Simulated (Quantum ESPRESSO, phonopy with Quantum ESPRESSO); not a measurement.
# GaAs (F-43m): phonons against volume

Which modes of GaAs drive its thermal expansion?

Experimental results on record:
- volume expansion coefficient 16.2 1e-6/K, heat capacity C_P per formula unit 46.8 J/mol/K and bulk modulus 74.8 GPa near room temperature (given in “High-Throughput Prediction of Finite-Temperature Properties using the Quasi-Harmonic Approximation”, 2016, arXiv:1603.06924)

Program: Quantum ESPRESSO 7.5. Level of theory: DFT LDA, scalar-relativistic, plane waves, PseudoDojo norm-conserving pseudopotentials. Results are calculated unless marked as measured.

Report form: the programs' logs are mostly left out.

## (1) The structure

The structure is cubic, space group F-43m (No. 216). The conventional cell has a = 5.654 Å, b = 5.654 Å, c = 5.654 Å, α = 90.00°, β = 90.00°, γ = 90.00°. Ga has 4 As at 2.45 Å nearest. Nearest to As lie 4 Ga at 2.45 Å. Farther neighbours are not listed.

## (2) Probe on a coarse mesh

A cheap single point shows whether the cell is a metal or an insulator and how far it is from rest; that sets the k-mesh and the occupations of what follows.

The input, probe.in:

```
&CONTROL
  calculation = 'scf'
  prefix      = 'x'
  outdir      = './tmp'
  pseudo_dir  = './pseudo'
  tprnfor     = .true.
  tstress     = .true.
  verbosity   = 'high'
/
&SYSTEM
  ibrav       = 0
  nat         = 2
  ntyp        = 2
  ecutwfc     = 80.0
  occupations = 'smearing'
  smearing    = 'gaussian'
  degauss     = 0.01
/
&ELECTRONS
  conv_thr         = 1.0d-07
  mixing_beta      = 0.7
  electron_maxstep = 100
/
ATOMIC_SPECIES
 Ga     69.7230  Ga.upf
 As     74.9216  As.upf
CELL_PARAMETERS angstrom
     0.000000000    2.826850000    2.826850000
     2.826850000    0.000000000    2.826850000
     2.826850000    2.826850000    0.000000000
ATOMIC_POSITIONS crystal
 Ga     0.000000000   0.000000000   0.000000000
 As     0.250000000   0.250000000   0.250000000
K_POINTS automatic
 6 6 6 0 0 0
```

On the command line:

```console
OMP_NUM_THREADS=1 mpirun -n 8 pw.x -nk 8 -in probe.in > probe.out
```

The job ended after 2.9 s (8 MPI ranks of Arm Neoverse V1, shared host; 22 s of CPU time).

This step gave:

```yaml
volume_per_atom: 22.59 Å³
pressure: -2.110 GPa
gap_on_the_k_mesh: 0.2761 eV
```

The start is under -2.1 GPa at this level and looks like an insulator or semiconductor on this mesh.

## (3) Relaxation

The vibrations must be taken about the equilibrium of this functional, not about the starting cell, so the structure is relaxed.

The input, relax.in:

```
&CONTROL
  calculation   = 'vc-relax'
  prefix        = 'x'
  outdir        = './tmp'
  pseudo_dir    = './pseudo'
  tprnfor       = .true.
  tstress       = .true.
  forc_conv_thr = 2.0d-05
  etot_conv_thr = 1.0d-07
  nstep         = 40
/
&SYSTEM
  ibrav       = 0
  nat         = 2
  ntyp        = 2
  ecutwfc     = 80.0
  occupations = 'smearing'
  smearing    = 'gaussian'
  degauss     = 0.002
/
&ELECTRONS
  conv_thr         = 1.0d-11
  mixing_beta      = 0.7
  electron_maxstep = 100
/
&IONS
/
&CELL
  press_conv_thr = 0.1
/
ATOMIC_SPECIES
 Ga     69.7230  Ga.upf
 As     74.9216  As.upf
CELL_PARAMETERS angstrom
     0.000000000    2.826850000    2.826850000
     2.826850000    0.000000000    2.826850000
     2.826850000    2.826850000    0.000000000
ATOMIC_POSITIONS crystal
 Ga     0.000000000   0.000000000   0.000000000
 As     0.250000000   0.250000000   0.250000000
K_POINTS automatic
 12 12 12 0 0 0
```

On the command line:

```console
OMP_NUM_THREADS=1 mpirun -n 8 pw.x -nk 8 -in relax.in > relax.out
```

It took 57 s on 8 MPI ranks.

Relaxation path:

| step | energy less that of the first step (eV) | largest force (eV/Å) | volume (Å³) |
| --- | --- | --- | --- |
| 1 | 0.0000 | 0.0000 | 45.18 |
| 2 | -0.0051 | 0.0000 | 44.70 |
| 3 | -0.0085 | 0.0000 | 43.99 |
| 4 | -0.0085 | 0.0000 | 43.90 |
| 5 | -0.0085 | 0.0000 | 43.90 |
| 6 | -0.0077 | 0.0000 | 43.90 |

```csv
"conventional cell, symmetrised",before,after,change
a (Å),5.654,5.600,-1.0 %
b (Å),5.654,5.600,-1.0 %
c (Å),5.654,5.600,-1.0 %
volume (Å³/atom),22.59,21.95,-2.8 %
```

Final coordinates:

```xyz
2
Lattice="0.0000 2.8000 2.8000 2.8000 0.0000 2.8000 2.8000 2.8000 0.0000" Properties=species:S:1:pos:R:3 pbc="T T T"
Ga    0.0000    0.0000    0.0000
As    1.4000    1.4000    1.4000
```

Numbers from this step:

```
volume per atom   : 21.95 Å³
pressure          : -0.09500 GPa
gap on the k-mesh : 0.4964 eV
```

After the last step pw.x solved the final cell once more on a basis chosen for it, which moves the energy without moving the atoms.

## (4) Self-consistent run

A tight ground state at this cell gives the energy and pressure of this member.

The input, scf.in:

```
&CONTROL
  calculation = 'scf'
  prefix      = 'x'
  outdir      = './tmp'
  pseudo_dir  = './pseudo'
  tprnfor     = .true.
  tstress     = .true.
/
&SYSTEM
  ibrav       = 0
  nat         = 2
  ntyp        = 2
  ecutwfc     = 80.0
  occupations = 'smearing'
  smearing    = 'gaussian'
  degauss     = 0.002
/
&ELECTRONS
  conv_thr         = 1.0d-12
  mixing_beta      = 0.7
  electron_maxstep = 100
/
ATOMIC_SPECIES
 Ga     69.7230  Ga.upf
 As     74.9216  As.upf
CELL_PARAMETERS angstrom
     0.000000000    2.799986379    2.799986379
     2.799986379    0.000000000    2.799986379
     2.799986379    2.799986379    0.000000000
ATOMIC_POSITIONS crystal
 Ga     0.000000000   0.000000000   0.000000000
 As     0.250000000   0.250000000   0.250000000
K_POINTS automatic
 12 12 12 0 0 0
```

On the command line:

```console
OMP_NUM_THREADS=1 mpirun -n 8 pw.x -nk 8 -in scf.in > scf.out
```

Elapsed: 13 s, on 8 MPI ranks; 1.8 min of CPU time.

On a basis chosen for the relaxed cell the pressure is -0.095 GPa, small enough for phonons.

## (5) Forces on a displaced cell, k-mesh 4×4×4

One atom (for the harmonic constants) or a pair of atoms (for the cubic ones) is moved by a few hundredths of an ångström; the forces on all atoms give a column of force constants. The threshold is tight because the forces are small.

System of this step: GaAs. Symmetry: Cm, No. 8, monoclinic system. The conventional cell has a = 13.717 Å, b = 7.920 Å, c = 7.920 Å, α = 90.00°, β = 125.26°, γ = 90.00°. Ga has 4 As at 2.41 to 2.44 Å nearest. Nearest to Ga lie 4 As at 2.42 Å. Ga has 4 As at 2.42 Å nearest. Nearest to Ga lie 4 As at 2.42 Å. Farther neighbours are not listed.

The input, disp-00001.in:

```
&CONTROL
  calculation = 'scf'
  prefix      = 'x'
  outdir      = './tmp'
  pseudo_dir  = './pseudo'
  tprnfor     = .true.
  disk_io     = 'none'
/
&SYSTEM
  ibrav       = 0
  nat         = 16
  ntyp        = 2
  ecutwfc     = 80.0
  occupations = 'smearing'
  smearing    = 'gaussian'
  degauss     = 0.002
/
&ELECTRONS
  conv_thr         = 1.0d-11
  mixing_beta      = 0.7
  electron_maxstep = 100
/
ATOMIC_SPECIES
 Ga     69.7230  Ga.upf
 As     74.9216  As.upf
CELL_PARAMETERS angstrom
     0.000000000    5.599972758    5.599972758
     5.599972758    0.000000000    5.599972758
     5.599972758    5.599972758    0.000000000
ATOMIC_POSITIONS crystal
 Ga     0.002525394   0.000000000   0.000000000
 Ga     0.500000000   0.000000000   0.000000000
 Ga     0.000000000   0.500000000   0.000000000
 Ga     0.500000000   0.500000000   0.000000000
 Ga     0.000000000   0.000000000   0.500000000
 Ga     0.500000000   0.000000000   0.500000000
 Ga     0.000000000   0.500000000   0.500000000
 Ga     0.500000000   0.500000000   0.500000000
 As     0.125000000   0.125000000   0.125000000
 As     0.625000000   0.125000000   0.125000000
 As     0.125000000   0.625000000   0.125000000
 As     0.625000000   0.625000000   0.125000000
 As     0.125000000   0.125000000   0.625000000
 As     0.625000000   0.125000000   0.625000000
 As     0.125000000   0.625000000   0.625000000
 As     0.625000000   0.625000000   0.625000000
K_POINTS automatic
 4 4 4 0 0 0
```

On the command line:

```console
OMP_NUM_THREADS=1 mpirun -n 4 pw.x -nk 4 -in disp-00001.in > disp-00001.out
```

Run time: 18 min. Hardware: 4 MPI ranks; 74 min of CPU time.

Numbers from this step:

* gap on the k-mesh: 0.4871 eV

Force by atom:

```csv
atom,x (eV/Å),y (eV/Å),z (eV/Å),size
Ga1,-0.005,-0.144,-0.144,0.204
Ga2,0.000,0.017,0.017,0.024
Ga3,0.009,-0.014,0.008,0.018
Ga4,-0.009,0.008,-0.014,0.018
Ga5,0.009,0.008,-0.014,0.018
Ga6,-0.009,-0.014,0.008,0.018
Ga7,0.000,0.000,0.000,0.000
Ga8,0.000,0.002,0.002,0.003
As9,0.054,0.063,0.063,0.105
As10,-0.050,0.060,0.060,0.098
As11,0.000,0.009,0.010,0.013
As12,0.000,-0.002,-0.003,0.004
As13,0.000,0.010,0.009,0.013
As14,0.000,-0.003,-0.002,0.004
As15,-0.003,0.000,0.000,0.003
As16,0.003,0.000,0.000,0.003
```

At this level the gap is 0.49 eV on the k-mesh of the self-consistent run, which can miss the band edges.

## (6) Forces on a displaced cell, k-mesh 4×4×4 (run 2)

disp-00002.in, as its differences from disp-00001.in of step 5:

```diff
@@ -30,3 +30,3 @@
 ATOMIC_POSITIONS crystal
- Ga     0.002525394   0.000000000   0.000000000
+ Ga     0.000000000   0.000000000   0.000000000
  Ga     0.500000000   0.000000000   0.000000000
@@ -38,3 +38,3 @@
  Ga     0.500000000   0.500000000   0.500000000
- As     0.125000000   0.125000000   0.125000000
+ As     0.127525394   0.125000000   0.125000000
  As     0.625000000   0.125000000   0.125000000
```

On the command line:

```console
OMP_NUM_THREADS=1 mpirun -n 4 pw.x -nk 4 -in disp-00002.in > disp-00002.out
```

Run time: 19 min. Hardware: 4 MPI ranks; 75 min of CPU time.

## (7) Lattice dynamics at this volume, k-mesh 8×8×8, supercell k mesh 4×4×4

This step: DFT LDA, scalar-relativistic, plane waves, PseudoDojo norm-conserving pseudopotentials (phonopy with Quantum ESPRESSO 4.10.0 / 7.5).

Wall time 19 min (8 threads).

Numbers from this step:

* point group: -43m
* highest frequency: 269.6 cm⁻¹
* Debye temperature from the second moment: 372 K
* lowest frequency on the path: 0 cm⁻¹
* zero-point energy: 0.06772 eV/cell
* Γ frequencies: 0, 0, 0, 269.6, 269.6, 269.6 cm⁻¹ (negative: imaginary)

Phonopy, no LO-TO term. Phonon branches along the path, in cm⁻¹:

```
    point  branch 1  branch 2  branch 3  branch 4  branch 5  branch 6
        Γ         0         0         0       270       270       270
  halfway        54        54       135       263       263       267
        X        76        76       221       236       254       254
  halfway        74        92       218       229       254       259
        U        71       119       206       221       256       265
jump to K        71       119       206       221       256       265
  halfway        45        79       137       259       265       266
        Γ         0         0         0       270       270       270
  halfway        41        41       126       264       266       266
        L        59        59       206       237       262       262
  halfway        69       106       197       228       260       266
        W        95       115       210       210       258       264
  halfway        86        95       215       223       256       260
        X        76        76       221       236       254       254
```

Harmonic. Thermo, by row:

```
T (K)  F_vib (meV/atom)  S (J/mol-atom/K)  C_V (J/mol-atom/K)
    0             33.86                 0                   0
   50             33.13             4.196               6.928
  100             29.09             11.45               14.51
  150             21.34             18.27               18.95
  200             10.33             24.07                21.2
  250             -3.44             28.95               22.43
  300            -19.55              33.1               23.14
  350            -37.66             36.71                23.6
  400            -57.52             39.88                23.9
  450            -78.93             42.71               24.11
  500            -101.7             45.26               24.27
  550            -125.8             47.58               24.38
  600              -151              49.7               24.47
  650            -177.3             51.66               24.54
  700            -204.5             53.48               24.59
  750            -232.7             55.18               24.64
  800            -261.7             56.77               24.67
  850            -291.5             58.27                24.7
  900            -322.1             59.68               24.73
  950            -353.4             61.02               24.75
 1000            -385.3             62.29               24.77
```

The modes has structure finer than the step of the table below, so its rows give means over 10 cm⁻¹, whole bins alone (the curve runs from -10 to 288 cm⁻¹). Peaks (cm⁻¹: height): As 68.6: 0.0200, 265.2: 0.104; Ga 70.5: 0.0224, 265.2: 0.107.

Phonopy on the run's constants, 17x17x17 mesh, Gaussian sigma 2.1 cm⁻¹. Modes against wavenumber; means over each step; values in 1/cm⁻¹/cell:

```csv
wavenumber (cm⁻¹),As,Ga
0,3.2e-5,3.0e-5
10,3.0e-4,2.8e-4
20,0.00110,0.00104
30,0.00260,0.00248
40,0.00464,0.00454
50,0.00889,0.00898
60,0.0182,0.0191
70,0.0193,0.0216
80,0.0130,0.0150
90,0.00891,0.0100
100,0.00792,0.00836
110,0.00843,0.00866
120,0.00772,0.00773
130,0.00218,0.00205
140,0.00205,0.00186
150,0.00276,0.00251
160,0.00348,0.00315
170,0.00459,0.00417
180,0.00641,0.00587
190,0.0103,0.00962
200,0.0116,0.0102
210,0.00503,0.00265
220,0.00671,0.00644
230,0.0107,0.0122
240,0.0102,0.0113
250,0.0131,0.0128
260,0.0757,0.0720
270,0.0342,0.0354
280,1.8e-5,2.1e-5
```

No LO-TO term. Modes at Γ, with each element's share of the kinetic energy:

```
mode  frequency (cm⁻¹)  symmetry  Ga %  As %
   1               0.0        T2    48    52
   2               0.0        T2    48    52
   3               0.0        T2    48    52
   4             269.6        T2    52    48
   5             269.6        T2    52    48
   6             269.6        T2    52    48
```

Displacements in mode 6 (269.6 cm⁻¹), the largest set to 1:
```
Ga1  0.00 -0.03  1.00
As2  0.00  0.03 -0.93
```

No mode is imaginary beyond numerical noise along the path.

The time given is that of the 2 pw.x runs on displaced cells behind this step, not all of which are shown.

## (8) Ground state at this cell, V/V0 1.015

This step: DFT LDA, scalar-relativistic, plane waves, PseudoDojo norm-conserving pseudopotentials (Quantum ESPRESSO 7.5).

System of this step: GaAs. It takes space group F-43m (No. 216, cubic). Conventional cell: a = 5.628 Å, b = 5.628 Å, c = 5.628 Å, α = 90.00°, β = 90.00°, γ = 90.00°. Nearest to Ga lie 4 As at 2.44 Å. Nearest to As lie 4 Ga at 2.44 Å. Farther neighbours are not listed.

Changes to scf.in since step 4:

```diff
@@ -26,5 +26,5 @@
 CELL_PARAMETERS angstrom
-     0.000000000    2.799986379    2.799986379
-     2.799986379    0.000000000    2.799986379
-     2.799986379    2.799986379    0.000000000
+     0.000000000    2.813916889    2.813916889
+     2.813916889    0.000000000    2.813916889
+     2.813916889    2.813916889    0.000000000
 ATOMIC_POSITIONS crystal
```

On the command line:

```console
OMP_NUM_THREADS=1 mpirun -n 8 pw.x -nk 8 -in scf.in > scf.out
```

Wall time 13 s (8 MPI ranks); 1.8 min of CPU time.

At this level the gap is 0.38 eV on the k-mesh of the self-consistent run, which can miss the band edges.

## (9) A displaced supercell, k-mesh 4×4×4

System of this step: GaAs. It takes space group Cm (No. 8, monoclinic). Conventional cell: a = 13.785 Å, b = 7.959 Å, c = 7.959 Å, α = 90.00°, β = 125.26°, γ = 90.00°. Nearest to Ga lie 4 As at 2.42 to 2.45 Å. Nearest to Ga lie 4 As at 2.44 Å. Nearest to Ga lie 4 As at 2.44 Å. Farther neighbours are not listed.

Changes to disp-00001.in since step 5:

```diff
@@ -26,7 +26,7 @@
 CELL_PARAMETERS angstrom
-     0.000000000    5.599972758    5.599972758
-     5.599972758    0.000000000    5.599972758
-     5.599972758    5.599972758    0.000000000
+     0.000000000    5.627833778    5.627833778
+     5.627833778    0.000000000    5.627833778
+     5.627833778    5.627833778    0.000000000
 ATOMIC_POSITIONS crystal
- Ga     0.002525394   0.000000000   0.000000000
+ Ga     0.002512891   0.000000000   0.000000000
  Ga     0.500000000   0.000000000   0.000000000
```

On the command line:

```console
OMP_NUM_THREADS=1 mpirun -n 4 pw.x -nk 4 -in disp-00001.in > disp-00001.out
```

Elapsed: 18 min, on 4 MPI ranks; 74 min of CPU time.

## (10) Lattice dynamics at this volume, k-mesh 8×8×8, supercell k mesh 4×4×4 (run 2)

This step: DFT LDA, scalar-relativistic, plane waves, PseudoDojo norm-conserving pseudopotentials (phonopy with Quantum ESPRESSO 4.10.0 / 7.5).

It took 19 min on 8 threads; 2.5 h of CPU time.

Phonopy, no LO-TO term. Phonon branches along the path, in cm⁻¹:

| point | branch 1 | branch 2 | branch 3 | branch 4 | branch 5 | branch 6 |
| --- | --- | --- | --- | --- | --- | --- |
| Γ | 0 | 0 | 0 | 265 | 265 | 265 |
| halfway | 55 | 55 | 133 | 257 | 257 | 262 |
| X | 77 | 77 | 217 | 233 | 248 | 248 |
| halfway | 76 | 93 | 214 | 225 | 248 | 253 |
| U | 73 | 120 | 202 | 217 | 250 | 259 |
| jump to K | 73 | 120 | 202 | 217 | 250 | 259 |
| halfway | 46 | 79 | 135 | 254 | 260 | 260 |
| Γ | 0 | 0 | 0 | 265 | 265 | 265 |
| halfway | 42 | 42 | 124 | 260 | 261 | 261 |
| L | 60 | 60 | 204 | 231 | 257 | 257 |
| halfway | 70 | 106 | 195 | 223 | 254 | 259 |
| W | 96 | 116 | 206 | 206 | 252 | 258 |
| halfway | 86 | 96 | 211 | 219 | 250 | 254 |
| X | 77 | 77 | 217 | 233 | 248 | 248 |

No mode is imaginary beyond numerical noise along the path. The highest zone-centre mode (no LO–TO term) moved by -1.8 % for a volume change of +1.5 %.

The time given is that of the 2 pw.x runs on displaced cells behind this step, not all of which are shown.

## (11) Self-consistent run, V/V0 0.985

This step: DFT LDA, scalar-relativistic, plane waves, PseudoDojo norm-conserving pseudopotentials (Quantum ESPRESSO 7.5).

System of this step: GaAs. The structure is cubic, space group F-43m (No. 216). The conventional cell has a = 5.572 Å, b = 5.572 Å, c = 5.572 Å, α = 90.00°, β = 90.00°, γ = 90.00°. Nearest to Ga lie 4 As at 2.41 Å. Nearest to As lie 4 Ga at 2.41 Å. Farther neighbours are not listed.

Changes to scf.in since step 8:

```diff
@@ -26,5 +26,5 @@
 CELL_PARAMETERS angstrom
-     0.000000000    2.813916889    2.813916889
-     2.813916889    0.000000000    2.813916889
-     2.813916889    2.813916889    0.000000000
+     0.000000000    2.785915858    2.785915858
+     2.785915858    0.000000000    2.785915858
+     2.785915858    2.785915858    0.000000000
 ATOMIC_POSITIONS crystal
```

On the command line:

```console
OMP_NUM_THREADS=1 mpirun -n 8 pw.x -nk 8 -in scf.in > scf.out
```

Run time: 14 s. Hardware: 8 MPI ranks.

The run ends at a pressure of 1.07 GPa.

## (12) A displaced supercell, k-mesh 3×3×3

System of this step: GaAs. The structure is monoclinic, space group Cm (No. 8). The conventional cell has a = 13.648 Å, b = 7.880 Å, c = 7.880 Å, α = 90.00°, β = 125.26°, γ = 90.00°. Nearest to Ga lie 4 As at 2.40 to 2.43 Å. Ga has 4 As at 2.41 Å nearest. Nearest to Ga lie 4 As at 2.41 Å. Ga has 4 As at 2.41 Å nearest. Farther neighbours are not listed.

Changes to disp-00001.in since step 9:

```diff
@@ -26,7 +26,7 @@
 CELL_PARAMETERS angstrom
-     0.000000000    5.627833778    5.627833778
-     5.627833778    0.000000000    5.627833778
-     5.627833778    5.627833778    0.000000000
+     0.000000000    5.571831716    5.571831716
+     5.571831716    0.000000000    5.571831716
+     5.571831716    5.571831716    0.000000000
 ATOMIC_POSITIONS crystal
- Ga     0.002512891   0.000000000   0.000000000
+ Ga     0.002538148   0.000000000   0.000000000
  Ga     0.500000000   0.000000000   0.000000000
@@ -47,2 +47,2 @@
 K_POINTS automatic
- 4 4 4 0 0 0
+ 3 3 3 0 0 0
```

On the command line:

```console
OMP_NUM_THREADS=1 mpirun -n 4 pw.x -nk 4 -in disp-00001.in > disp-00001.out
```

The job ended after 8.7 min (4 MPI ranks; 35 min of CPU time).

## (13) Phonons, k-mesh 6×6×6, supercell k mesh 3×3×3

This step: DFT LDA, scalar-relativistic, plane waves, PseudoDojo norm-conserving pseudopotentials (phonopy with Quantum ESPRESSO 4.10.0 / 7.5).

Run time: 8.9 min. Hardware: 8 threads.

Phonopy, no LO-TO term. Phonon branches along the path, in cm⁻¹:

```
    point  branch 1  branch 2  branch 3  branch 4  branch 5  branch 6
        Γ         0         0         0       275       275       275
  halfway        54        54       137       268       268       272
        X        74        74       225       241       260       260
  halfway        73        91       221       233       260       265
        U        69       119       209       225       262       271
jump to K        69       119       209       225       262       271
  halfway        43        78       140       264       270       272
        Γ         0         0         0       275       275       275
  halfway        40        40       128       270       272       272
        L        57        57       208       243       268       268
  halfway        67       106       200       234       266       272
        W        95       114       213       214       264       270
  halfway        84        94       219       227       262       266
        X        74        74       225       241       260       260
```

No mode is imaginary beyond numerical noise along the path. The highest zone-centre mode (no LO–TO term) moved by +2.0 % for a volume change of -1.5 %.

The time given is that of the 2 pw.x runs on displaced cells behind this step, not all of which are shown.

(Continued in part 2 of 2.)

[Logs are printed without paths, hosts, clocks, repeated set-up lines and the standing remarks that a program may print on its own settings, such as how far it seeks lower states.]

[Hosts, paths, dates, database ids (printed as entryN), source tags and the programs' standing remarks are cut or masked in the printed files.]

[A step with changed settings may run another functional than the one named; its input shows which.]

[Pressures of single members of a volume series are the stress at the run's cutoff; with an incomplete basis they can lie off −dE/dV of the same runs, and they are not shown converged.]
